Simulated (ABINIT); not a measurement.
## Beyond one shot: InP (F-43m)

Wanted: G0W0 and self-consistent gaps of InP (F-43m), with the cost of the cycles.

Program: ABINIT 10.8.3. Level of theory: PBE and many-body steps on it, plane waves. Results are calculated unless marked as measured.

This is a report of a sequence of runs, with most program output left out.

The database entry behind the starting cell differs from later determinations by our own check (0.1 to 0.3 % short, probably kX units), so it need not match the best structure at ambient conditions.

### 1. Starting point

It takes space group F-43m (No. 216, cubic). The conventional cell has a = 5.861 Å, b = 5.861 Å, c = 5.861 Å, α = 90.00°, β = 90.00°, γ = 90.00°. In has 4 P at 2.54 Å nearest. Nearest to P lie 4 In at 2.54 Å. Farther neighbours are not listed.

Coordinates:

```cif
data_structure
_symmetry_space_group_name_H-M 'P 1'
_symmetry_Int_Tables_number 1
_cell_length_a 4.1444
_cell_length_b 4.1444
_cell_length_c 4.1444
_cell_angle_alpha 60.000
_cell_angle_beta 60.000
_cell_angle_gamma 60.000
_cell_volume 50.33
loop_
_atom_site_label
_atom_site_type_symbol
_atom_site_fract_x
_atom_site_fract_y
_atom_site_fract_z
_atom_site_occupancy
In1 In 0.00000 0.00000 0.00000 1
P2 P 0.25000 0.25000 0.25000 1
```

The cell and positions come from the Crystallography Open Database and are kept as given unless a step says otherwise.

### 2. Empty states on the mesh, 6×6×6 mesh, 152 bands

This step: ABINIT 10.8.3; DFT, PBE, plane waves, norm-conserving pseudopotentials.

The sums over transitions need many empty states on a uniform mesh; this step solves for them.

run.abi reads:

```
acell 3*1.0 Angstrom
rprim 
  0.000000000000 2.930500000000 2.930500000000
  2.930500000000 -0.000000000000 2.930500000000
  2.930500000000 2.930500000000 0.000000000000
ntypat 2
znucl 49 15
natom 2
typat 1 2
xred 
  0.000000000000 0.000000000000 0.000000000000
  0.250000000000 0.250000000000 0.250000000000
pp_dirpath "pseudos"
pseudos "In.upf, P.upf"
ecut 33
ngkpt 6 6 6
nshiftk 1
shiftk 0 0 0
kptopt 1
chksymbreak 0
irdden 1
istwfk *1
nband 152
prtvol 0
optdriver 6
gwr_task "HDIAGO"
paral_kgb 0
occopt 1
indata_prefix "in"
outdata_prefix "out"
tmpdata_prefix "tmp"
```

Started as:

```
> OMP_NUM_THREADS=1 mpirun -n 8 abinit run.abi > log
```

The job ended after 52 s (8 MPI ranks of Intel Xeon Platinum 8488C (Sapphire Rapids), shared host; peak memory 4.6 GiB).

This step gave:

| Property | Result |
| --- | --- |
| gap | 0.7091 eV |
| k of the valence top | 0, 0, 0 |
| k of the conduction bottom | 0, 0, 0 |
| least direct gap | 0.7091 eV |
| k points computed | 16 |
| lowest point of the top converged band, above the valence top | 98.8844 eV |

On this mesh the gap is 0.709 eV.

The density comes from a self-consistent run that is not shown.

### 3. Screening, 6×6×6 mesh, 144 bands, screening to 163.3 eV

The RPA dielectric matrix is built and inverted for each q.

This step: RPA screening on PBE, plane waves, norm-conserving pseudopotentials.

Edit run.abi of step 2 so:

```diff
@@ -20,10 +20,11 @@
 chksymbreak 0
-irdden 1
 istwfk *1
-nband 152
-prtvol 0
-optdriver 6
-gwr_task "HDIAGO"
-paral_kgb 0
 occopt 1
+irdwfk 1
+optdriver 3
+nband 144
+ecuteps 6
+inclvkb 2
+awtr 1
+symchi 1
 indata_prefix "in"
```

Wall time 2.8 min (8 MPI ranks); peak memory 2.7 GiB.

Numbers from this step:

- ε∞ with local fields, on this mesh, along the program's q direction: 20.34
- the same without local fields: 21.57
- plasma frequency: 26.69 eV
- plane waves in the screening matrix: 259

Local fields lower ε∞ by 6 %.

### 4. G0W0

The self-energy is evaluated for the states that the input lists, and the levels follow from it, in one-shot runs by the linearised quasiparticle equation.

This step: G0W0 on PBE, plane waves, norm-conserving pseudopotentials.

Edit run.abi of step 3 so:

```diff
@@ -23,8 +23,15 @@
 irdwfk 1
-optdriver 3
+optdriver 4
 nband 144
+gwcalctyp 0
+ecutsigx 33
+symsigma 1
+nkptgw 1
+kptgw 
+  0.0000000000 0.0000000000 0.0000000000
+bdgw 
+  11 17
 ecuteps 6
-inclvkb 2
-awtr 1
-symchi 1
+irdscr 1
+ppmodel 1
 indata_prefix "in"
```

Wall time 13 s (8 MPI ranks); peak memory 2.4 GiB; 1.7 min of CPU time.

This step gave:

| Property | Result |
| --- | --- |
| G0W0 gap on the points computed | 1.390 eV |
| starting gap on the mesh | 0.7091 eV |
| k of the valence top | 0, 0, 0 |
| k of the conduction bottom | 0, 0, 0 |
| Z at the valence top | 0.776 |
| Z at the conduction bottom | 0.792 |
| least direct G0W0 gap on the computed points | 1.390 eV |

The gap on the mesh goes from 0.71 eV to 1.39 eV, a correction of +0.68 eV.

### 5. evGW0, cycle 1

This step: evGW0 on PBE, plane waves, norm-conserving pseudopotentials.

Edit run.abi of step 4 so:

```diff
@@ -25,10 +25,40 @@
 nband 144
-gwcalctyp 0
+gwcalctyp 10
 ecutsigx 33
 symsigma 1
-nkptgw 1
+nkptgw 16
 kptgw 
   0.0000000000 0.0000000000 0.0000000000
+  0.1666666667 0.0000000000 0.0000000000
+  0.3333333333 0.0000000000 0.0000000000
+  0.5000000000 0.0000000000 0.0000000000
+  0.1666666667 0.1666666667 0.0000000000
+  0.3333333333 0.1666666667 0.0000000000
+  0.5000000000 0.1666666667 0.0000000000
+  -0.3333333333 0.1666666667 0.0000000000
+  -0.1666666667 0.1666666667 0.0000000000
+  0.3333333333 0.3333333333 0.0000000000
+  0.5000000000 0.3333333333 0.0000000000
+  -0.3333333333 0.3333333333 0.0000000000
+  0.5000000000 0.5000000000 0.0000000000
+  0.5000000000 0.3333333333 0.1666666667
+  -0.3333333333 0.3333333333 0.1666666667
+  -0.3333333333 0.5000000000 0.1666666667
 bdgw 
-  11 17
+  11 23
+  11 23
+  11 23
+  11 23
+  11 23
+  11 23
+  11 23
+  11 23
+  11 23
+  11 23
+  11 23
+  11 23
+  11 23
+  11 23
+  11 23
+  11 23
 ecuteps 6
```

Run time: 20 min. Hardware: 8 MPI ranks; peak memory 4.7 GiB; 2.7 h of CPU time.

This step gave:

| Item | Value |
| --- | --- |
| quasiparticle gap on the mesh | 1.586 eV |
| gap of the density functional on the mesh | 0.7091 eV |
| k of the valence top | 0, 0, 0 |
| k of the conduction bottom | 0, 0, 0 |
| Z at the valence top | 0.776 |
| Z at the conduction bottom | 0.792 |
| least direct quasiparticle gap on the computed points | 1.586 eV |

Against G0W0 in ABINIT (6×6×6 mesh, 144 bands, screening to 163.3 eV, Godby-Needs plasmon pole), the gap moves by +0.196 eV. This first cycle still uses the starting levels; it takes the full correction, at all points of the mesh, and its linearised value is 1.390 eV.

### 6. evGW0, cycle 2

The corrected levels of the last cycle go back in.

Edit run.abi of step 5 so:

```diff
@@ -66,2 +66,3 @@
 ppmodel 1
+irdqps 1
 indata_prefix "in"
```

Run time: 18 min. Hardware: 8 MPI ranks; peak memory 4.7 GiB; 2.4 h of CPU time.

Numbers from this step:

```
quasiparticle gap on the mesh                         : 1.459 eV
gap of the density functional on the mesh             : 0.7091 eV
k of the valence top                                  : 0, 0, 0
k of the conduction bottom                            : 0, 0, 0
least direct quasiparticle gap on the computed points : 1.459 eV
```

Against the cycle before, the gap moves by −0.127 eV.

### 7. The runs together

Times are wall times on 8 MPI ranks of Intel Xeon Platinum 8488C (Sapphire Rapids), shared host, good to a factor of about two. A run's time includes the screening step that it read.

```tsv
run	mesh	bands	screening cutoff (eV)	DFT gap (eV)	gap on the mesh (eV)	direct (eV)	ε∞ used	time
G0W0	6×6×6	144	163.3	0.709	1.390	1.390	20.34	3 min
evGW0, cycle 1	6×6×6	144	163.3	0.709	1.586	1.586	20.34	23 min
evGW0, cycle 2	6×6×6	144	163.3	0.709	1.459	1.459	20.34	21 min
```

### 8. What came out

| Quantity | Value |
| --- | --- |
| G0W0 | 1.390 eV |
| evGW0, cycle 1 | 1.586 eV |
| evGW0, cycle 2 | 1.459 eV |
| known limits | not at the basis limit; no spin-orbit coupling |

Only the bands that the input lists are updated; the others, empty or deep, keep the functional's energies or take a rigid shift. evGW0 ends at 1.46 eV, +0.07 eV from G0W0, after 2 cycles that took 38 min beside the first screening; the last moved the gap by 0.127 eV, so the loop had not settled. The first cycle of evGW0 takes the full correction, without the factor Z, so it overshoots the one-shot value. Bands and cutoff are finite, so the gap is not at the basis limit. The miss can reach some tenths of an eV and take either sign; the mesh is an error of its own. The many-body steps are scalar-relativistic: spin-orbit coupling is not in them.

[Paths, hosts, dates, memory and timing lines, banners, echoed tables and standing remarks are left out of the program output.]

[Logs are printed without paths, hosts, clocks, repeated set-up lines and the standing remarks that a program may print on its own settings, such as how far it seeks lower states.]

[Runs of the session that timed out or met a known fault of the program may be left out.]

[Hosts, paths, dates, database ids (printed as entryN), source tags and the programs' standing remarks are cut or masked in the printed files.]

[G0W0 gaps are taken among the corrected bands and points alone; a level outside them can change the order at an edge.]

[Where the unnamed code stands beside ABINIT at settings called matched, ABINIT's density can come from a denser mesh and the files from another edition; pairs whose starting gaps differed by over 0.03 eV were left out, so agreement reads better than it is.]
